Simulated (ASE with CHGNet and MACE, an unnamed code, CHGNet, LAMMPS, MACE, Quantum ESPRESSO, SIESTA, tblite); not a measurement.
# Machine-learned potentials runs on Zn2+ BF4- in dimethoxyethane and tetrahydrofuran at 480 K (85 atoms)

How do the settings of machine-learned potentials change the result for Zn2+ BF4- in dimethoxyethane and tetrahydrofuran at 480 K (85 atoms)? A plane-wave run serves as the yardstick.

Program: ASE with CHGNet and MACE. Level of theory: the method is named at each step. Results are calculated unless marked as measured.

## (1) Starting point

The cell holds 85 atoms: 20 C, 8 O, 46 H, 2 B, 8 F and 1 Zn. Its edges and angles: a = 10.026 Å, b = 10.026 Å, c = 10.026 Å, α = 90.0°, β = 90.0°, γ = 90.0°. 3 dimethoxyethane, 2 tetrahydrofuran, 1 Zn2+, 2 BF4- placed at random, at 1.08 g/cm³; overlaps pushed apart, then 10 ps at 550 K with stiff harmonic cages for PF6 and BF4 with UFF radii; divalent ions of Li, Roberts, Chakravorty and Merz (J. Chem. Theory Comput. 9, 2733 (2013)); MMFF94 bonds, angles, torsions, charges and radii (Halgren, J. Comput. Chem. 17, 490 (1996)) in harmonic and 12-6 forms; charges of ions scaled by 0.8. Snapshot after 30 ps at 480 K and fixed volume.

The yardstick, on the same geometry:

- method: Kohn-Sham DFT, PBE, PAW, plane waves (unnamed code); cutoff 420 eV, Γ point, fermi-dirac smearing of 0.05 eV; PAW set soft_2
- r.m.s. force component: 1.131 eV/Å
- longest force: 4.732 eV/Å
- pressure: 2.769 GPa
- gap (highest filled to lowest empty level): 4.057 eV
- SCF cycles: 10
- time: 6.7 s on 4 threads of Arm Neoverse V2, shared host
- CPU time: 25 s

## (2) CHGNet 0.3.0 potential

Method: machine-learned interatomic potential CHGNet 0.3.0, trained on PBE(+U) plane-wave data.

The input, run.py:

```python
import numpy as np
from ase.io import read
import mlip  # loads the published weights by name

atoms = read("structure.xyz")
atoms.calc = mlip.calc("chgnet-0.3.0")
energy = atoms.get_potential_energy()
forces = atoms.get_forces()
print(f"energy {energy:.6f} eV")
print("forces (eV/A)")
for i, (a, f) in enumerate(zip(atoms, forces)):
    print(f"{i:4d} {a.symbol:2s} {f[0]:10.5f} {f[1]:10.5f} {f[2]:10.5f}")
stress = -atoms.get_stress(voigt=False) * 160.21766
print("stress (GPa, compression positive)")
for row in stress:
    print(" ".join(f"{x:10.4f}" for x in row))
```

The input, structure.xyz:

```xyz
85
Lattice="10.02554 0.00000 0.00000 0.00000 10.02554 0.00000 0.00000 0.00000 10.02554" Properties=species:S:1:pos:R:3 pbc="T T T"
C 7.35233 5.85983 7.19583
O 5.91798 5.74042 6.95712
C 5.70734 6.13603 5.58773
C 6.02334 7.58743 5.34341
O 7.39905 7.60768 4.98620
C 7.50702 7.35514 3.56889
H 7.77491 6.85577 7.09989
H 7.84328 5.08465 6.62407
H 7.33739 5.67185 8.23337
H 6.28802 5.47084 4.88404
H 4.66278 5.98445 5.42843
H 5.85111 8.14705 6.30376
H 5.33700 7.84478 4.58989
H 8.48572 6.92213 3.23023
H 6.68734 6.67310 3.26331
H 7.20034 8.28180 3.07754
C 8.85255 8.18866 9.99336
O 0.21284 8.05472 0.31921
C 0.78650 6.90559 9.57469
C 2.25254 6.45013 0.06777
O 2.98581 7.52156 9.59254
C 4.33875 7.34130 10.01842
H 8.54316 9.23072 0.21846
H 8.27538 7.37028 0.36092
H 8.70317 8.17362 8.89626
H 0.02256 6.08109 9.59444
H 0.76946 7.13327 8.57093
H 2.59922 5.47274 9.70332
H 2.14276 6.50146 1.10461
H 4.93116 8.23578 9.77059
H 4.38898 7.14260 1.03494
H 4.76023 6.42777 9.48266
C 3.84359 3.11183 7.61039
O 3.09909 2.01563 7.12325
C 3.96861 0.85849 7.22721
C 3.13679 9.68658 7.06319
O 2.37335 9.83776 5.82985
C 1.85212 8.50667 5.58834
H 3.65541 4.07598 7.12635
H 4.88805 2.90781 7.20686
H 3.89292 3.28768 8.70006
H 4.81837 1.00737 6.43369
H 4.41525 0.79813 8.14264
H 2.27901 9.53830 7.79546
H 3.81732 8.85265 7.14059
H 2.71612 7.84639 5.57741
H 1.21169 8.16119 6.38928
H 1.25359 8.58377 4.69356
C 1.51356 1.09218 1.04436
C 0.84415 2.38728 1.50644
C 0.11319 1.85653 2.72845
O 1.06381 0.91884 3.31043
C 1.68048 0.21294 2.32613
H 2.54929 1.34894 0.73658
H 0.94451 0.66870 0.22648
H 0.09745 2.75512 0.76876
[... 25 atom lines left out ...]
F 5.36507 2.97027 4.39560
F 5.31163 0.89568 3.42823
F 3.33971 1.91187 4.34517
Zn 1.78164 1.69943 5.39133
```

Command:

```sh
$ OMP_NUM_THREADS=1 python run.py > output.txt
```

Log:

```text
CHGNet v0.3.0 initialized with 412,525 parameters
CHGNet will run on cpu
energy -466.268616 eV
forces (eV/A)
   0 C    -1.37445   -0.32288    0.22556
   1 O     0.69675    0.86574   -1.13651
   2 C     0.20502   -1.51794    0.34326
   3 C     1.11211   -0.49073    2.39626
   4 O     0.13819    0.39548   -0.39154
   5 C    -0.33290   -0.43188   -0.36083
   6 H    -0.05066    0.37642   -0.59584
   7 H     0.61817   -0.13871   -0.22490
   8 H     0.76919   -0.59342    1.57821
   9 H    -0.52058    0.29804    0.55831
  10 H    -0.92439   -0.26994   -0.30562
  11 H     0.15948   -0.16613   -0.80687
  12 H    -0.72758    1.27510   -1.51688
  13 H    -0.59678    0.58844    0.53874
  14 H     0.31355   -0.25875    0.06172
  15 H     0.51265    0.43628   -0.44316
  16 C     0.81355    1.40059   -1.03871
  17 O     0.57597   -1.10319   -0.79149
  18 C    -0.52971   -1.41365    2.96067
  19 C    -2.84902    1.03564   -2.55312
  20 O     1.28432    0.41818    0.03690
  21 C     0.54690   -0.44065   -1.89770
  22 H    -0.17177   -0.72186    0.54221
  23 H    -0.72029   -0.36978    0.68807
[...]
77 F    -0.65200    0.48719    0.16520
  78 F    -0.39163    1.99741    0.03353
  79 B     1.72854   -1.40046   -3.05871
  80 F    -0.30614    0.48926    1.44502
  81 F     0.03612    0.74285    0.36422
  82 F    -0.84174    0.33067    0.98789
  83 F     0.94599   -0.15049   -0.67365
  84 Zn    1.77226   -1.45565   -0.23249
stress (GPa, compression positive)
    1.1707    -0.0405     0.2464
   -0.0405     2.3541    -1.4306
    0.2464    -1.4306     4.0018
```

Banners, paths, timers and routine set-up lines are dropped from the logs unmarked, and long logs keep their key lines alone; longer cuts are marked.

Compared with the plane-wave run:

```yaml
r_m_s_force_component: 1.072 eV/Å
r_m_s_difference_of_force_components: 219.8 meV/Å
longest_difference_of_force_vectors: 1197 meV/Å
force_difference_over_r_m_s_force: 19.44 %
slope_of_forces_against_the_reference_s: 0.9307
correlation_of_force_components: 0.9815
pressure: 2.509 GPa
pressure_difference: -0.2601 GPa
```

Length of the force difference by element (eV/Å):

```csv
element,atoms,mean,most
B,2,0.51,0.56
C,20,0.52,1.2
F,8,0.20,0.28
H,46,0.13,0.27
O,8,0.61,1.2
Zn,1,0.50,0.50
```

The surroundings of C62, which bears the longest force, nearest first, numbered as they follow in the input and with coordinates relative to it.

```
atom      x      y      z  distance (Å)  bonds     Fx     Fy  Fz (eV/Å)
 C62   0.00   0.00   0.00          0.00      4  -1.92   1.90      -3.44
 H67   0.51   0.96   0.18          1.10      1  -0.42   0.29      -0.28
 H68  -1.08   0.14  -0.32          1.14      1   1.03  -0.16       0.52
 C63   0.34  -0.90   1.04          1.42      4  -1.92  -1.67       2.81
 C66   0.79  -0.75  -1.07          1.53      4  -0.88  -0.35      -2.87
 H70   0.00  -0.49   2.01          2.07      1   0.13  -0.49       0.10
 H69  -0.20  -1.91   0.80          2.08      1   1.29   1.21       0.78
 C64   1.82  -0.84   0.87          2.19      4   1.98  -2.01       0.78
 H74   0.89  -0.28  -2.02          2.23      1  -0.64   0.54      -0.84
 H73   0.42  -1.81  -1.29          2.26      1   0.37   0.90       0.44
 O65   2.12  -0.78  -0.58          2.33      3  -2.70  -1.48       2.55
```

Atoms are counted from 1 here, from 0 in the log.

Forces lie 19 % from the reference's.

## (3) CHGNet r2SCAN potential

Method: machine-learned interatomic potential CHGNet r2SCAN, trained on r2SCAN plane-wave data.

Edit run.py of step 2 so:

```diff
@@ -5,3 +5,3 @@
 atoms = read("structure.xyz")
-atoms.calc = mlip.calc("chgnet-0.3.0")
+atoms.calc = mlip.calc("chgnet-r2scan")
 energy = atoms.get_potential_energy()
```

structure.xyz is that of step 2.

Log:

```text
CHGNet vr2scan initialized with 412,525 parameters
CHGNet will run on cpu
energy -505.407990 eV
forces (eV/A)
   0 C    -1.09763   -0.16922    0.17326
   1 O     0.69754    0.68927   -0.91546
   2 C    -0.06851   -1.34478    0.07642
   3 C     0.89151   -0.47626    2.22304
   4 O     0.23420    0.44130   -0.40940
   5 C    -0.42327   -0.42295   -0.44888
   6 H    -0.13752    0.16545   -0.48521
   7 H     0.42306   -0.05617   -0.19404
   8 H     0.58492   -0.49071    1.26048
   9 H    -0.49340    0.37376    0.67142
  10 H    -0.54462   -0.29949   -0.15865
  11 H     0.19313   -0.23671   -0.96107
  12 H    -0.53832    1.16263   -1.28662
  13 H    -0.76141    0.59606    0.49383
  14 H     0.48873   -0.08000    0.13302
  15 H     0.50048    0.16563   -0.20253
  16 C     0.72977    1.26731   -1.03019
  17 O     0.53518   -1.24429   -0.91152
  18 C    -0.59542   -1.29523    3.02456
  19 C    -2.71885    0.69537   -2.35398
  20 O     1.11687    0.32231    0.02029
  21 C     0.80210   -0.44207   -1.78446
  22 H    -0.07837   -0.80462    0.40399
  23 H    -0.54557   -0.24946    0.53446
[...]
77 F    -0.22195    0.34355    0.16522
  78 F    -0.40063    1.52992    0.13544
  79 B     1.16481   -1.09976   -2.27321
  80 F    -0.16836    0.24785    1.36940
  81 F    -0.07507    0.40561    0.17437
  82 F    -0.76712    0.50153    0.76625
  83 F     0.82786   -0.10116   -0.60021
  84 Zn    1.44830   -1.14045   -0.12680
stress (GPa, compression positive)
   -0.2265    -0.0961     0.3020
   -0.0961     0.8181    -1.3795
    0.3020    -1.3795     2.7074
```

Compared with the plane-wave run:

```yaml
r_m_s_force_component: 0.9857 eV/Å
r_m_s_difference_of_force_components: 306.3 meV/Å
longest_difference_of_force_vectors: 1765 meV/Å
force_difference_over_r_m_s_force: 27.08 %
slope_of_forces_against_the_reference_s: 0.8431
correlation_of_force_components: 0.9674
pressure: 1.1 GPa
pressure_difference: -1.669 GPa
```

Against the first run (19 %), the force difference from the reference is 27 %; this potential was trained at another functional than the reference's, which explains only part of so large a difference.

## (4) MACE MP-0b3 medium potential

Method: machine-learned interatomic potential MACE MP-0b3 medium, trained on PBE(+U) plane-wave data.

Edit run.py of step 3 so:

```diff
@@ -5,3 +5,3 @@
 atoms = read("structure.xyz")
-atoms.calc = mlip.calc("chgnet-r2scan")
+atoms.calc = mlip.calc("mace-mp-0b3-medium")
 energy = atoms.get_potential_energy()
```

structure.xyz is that of step 3.

Log:

```text
energy -454.540626 eV
forces (eV/A)
   0 C    -1.53777   -0.56579    0.40065
   1 O     1.26090    0.88443   -1.17573
   2 C     0.09026   -1.03391    0.63094
   3 C     1.18291   -0.95829    2.19313
   4 O     0.38038    0.54071   -0.79430
   5 C    -0.47219   -0.18838   -0.07884
   6 H    -0.03315    0.39414   -0.69278
   7 H     0.61879   -0.11867   -0.26135
   8 H     0.54313   -0.65592    1.56855
   9 H    -0.52211    0.15433    0.60666
  10 H    -1.02721   -0.36811   -0.34935
  11 H     0.15423    0.07046   -0.90939
  12 H    -0.81522    1.21303   -1.41248
  13 H    -0.54967    0.58732    0.62612
  14 H     0.29228   -0.31223   -0.00098
  15 H     0.55967    0.44186   -0.41970
  16 C     0.81040    1.36497   -0.91150
  17 O     0.62471   -1.49781   -0.92362
  18 C    -0.31039   -1.48464    3.14911
  19 C    -3.73534    1.16896   -2.50849
  20 O     1.76218    0.49760    0.13913
  21 C     0.40448   -0.55116   -1.99245
  22 H    -0.12720   -0.74886    0.52818
  23 H    -0.66746   -0.26482    0.72250
[...]
77 F    -0.66506    0.50729    0.09457
  78 F    -0.36891    1.81635    0.06109
  79 B     1.78701   -1.56721   -3.32348
  80 F    -0.19610    0.52427    1.56556
  81 F     0.01987    0.80434    0.33077
  82 F    -0.82883    0.35496    0.93525
  83 F     0.72819   -0.06195   -0.48735
  84 Zn    1.47013   -1.15321   -0.48173
stress (GPa, compression positive)
    1.4325     0.0098     0.1099
    0.0098     2.7197    -1.7271
    0.1099    -1.7271     3.9664
```

Numbers from this run, and their distance from the reference:

```
r.m.s. force component                  : 1.105 eV/Å
r.m.s. difference of force components   : 169.5 meV/Å
longest difference of force vectors     : 870.5 meV/Å
force difference over r.m.s. force      : 14.99 %
slope of forces against the reference's : 0.9664
correlation of force components         : 0.9888
pressure                                : 2.706 GPa
pressure difference                     : -0.0628 GPa
```

Against the first run (19 %), the force difference from the reference is 15 %.

## (5) Side by side

Differences are against the plane-wave reference, forces as r.m.s. over components; share is that over the reference's r.m.s. force, slope the least-squares factor from reference forces to these. Total energies of different programs have different zeros and aren't compared.

```csv
run,"Δ force, r.m.s. (meV/Å)",share (%),slope,Δ pressure (GPa),cores,CPU time,memory (GiB)
reference,-,-,-,-,4,25 s,1.1
CHGNet 0.3.0 potential,220,19.4,0.931,-0.260,1,-,-
CHGNet r2SCAN potential,306,27.1,0.843,-1.67,1,-,-
MACE MP-0b3 medium potential,170,15.0,0.966,-0.0628,1,-,-
```

CPU time is summed over cores on a shared host, where runs went side by side, so it is rough. Memory under MPI is the largest rank's times the ranks.

## (6) Outcome

| Quantity | Value |
| --- | --- |
| nearest in forces | MACE MP-0b3 medium potential, 15 % |

In words: Machine-learned potentials differ by 15 % (MACE MP-0b3 medium potential) to 27 % (CHGNet r2SCAN potential); they were trained on other programs' data, some at another functional. Machine-learned potentials mimic data converged in k, so the reference's own k-point error enters their differences. The network of contacts between molecules at the start is that of the classical potential that made the cell, and needn't be the one that DFT or experiment would give. The reference's stress is far from hydrostatic: its diagonal is 1.4, 2.5, 4.4 GPa, compression counted positive. The reference's PBE has no dispersion term, which matters for the binding between molecules or layers. The density was typed from a rule of thumb and may lie off the real one at this temperature. The electronic-structure runs sample only Γ, in a cell whose shortest periodic width is 10 Å.

[Also dropped from logs without a mark: logging warnings of Python, and SIESTA's first energy breakdown and zero terms.]

[Logs are printed without paths, hosts, clocks, repeated set-up lines and the standing remarks that a program may print on its own settings, such as how far it seeks lower states.]

[Hosts, paths, dates, database ids (printed as entryN), source tags and the programs' standing remarks are cut or masked in the printed files.]

[The MMFF94 radii named for the starting cell were scaled by 0.96; in molecules described by MMFF94, hydrogen bound to N, O or S took a small fixed 12-6 site in their place.]

[This study's Quantum ESPRESSO runs used version 7.5.]
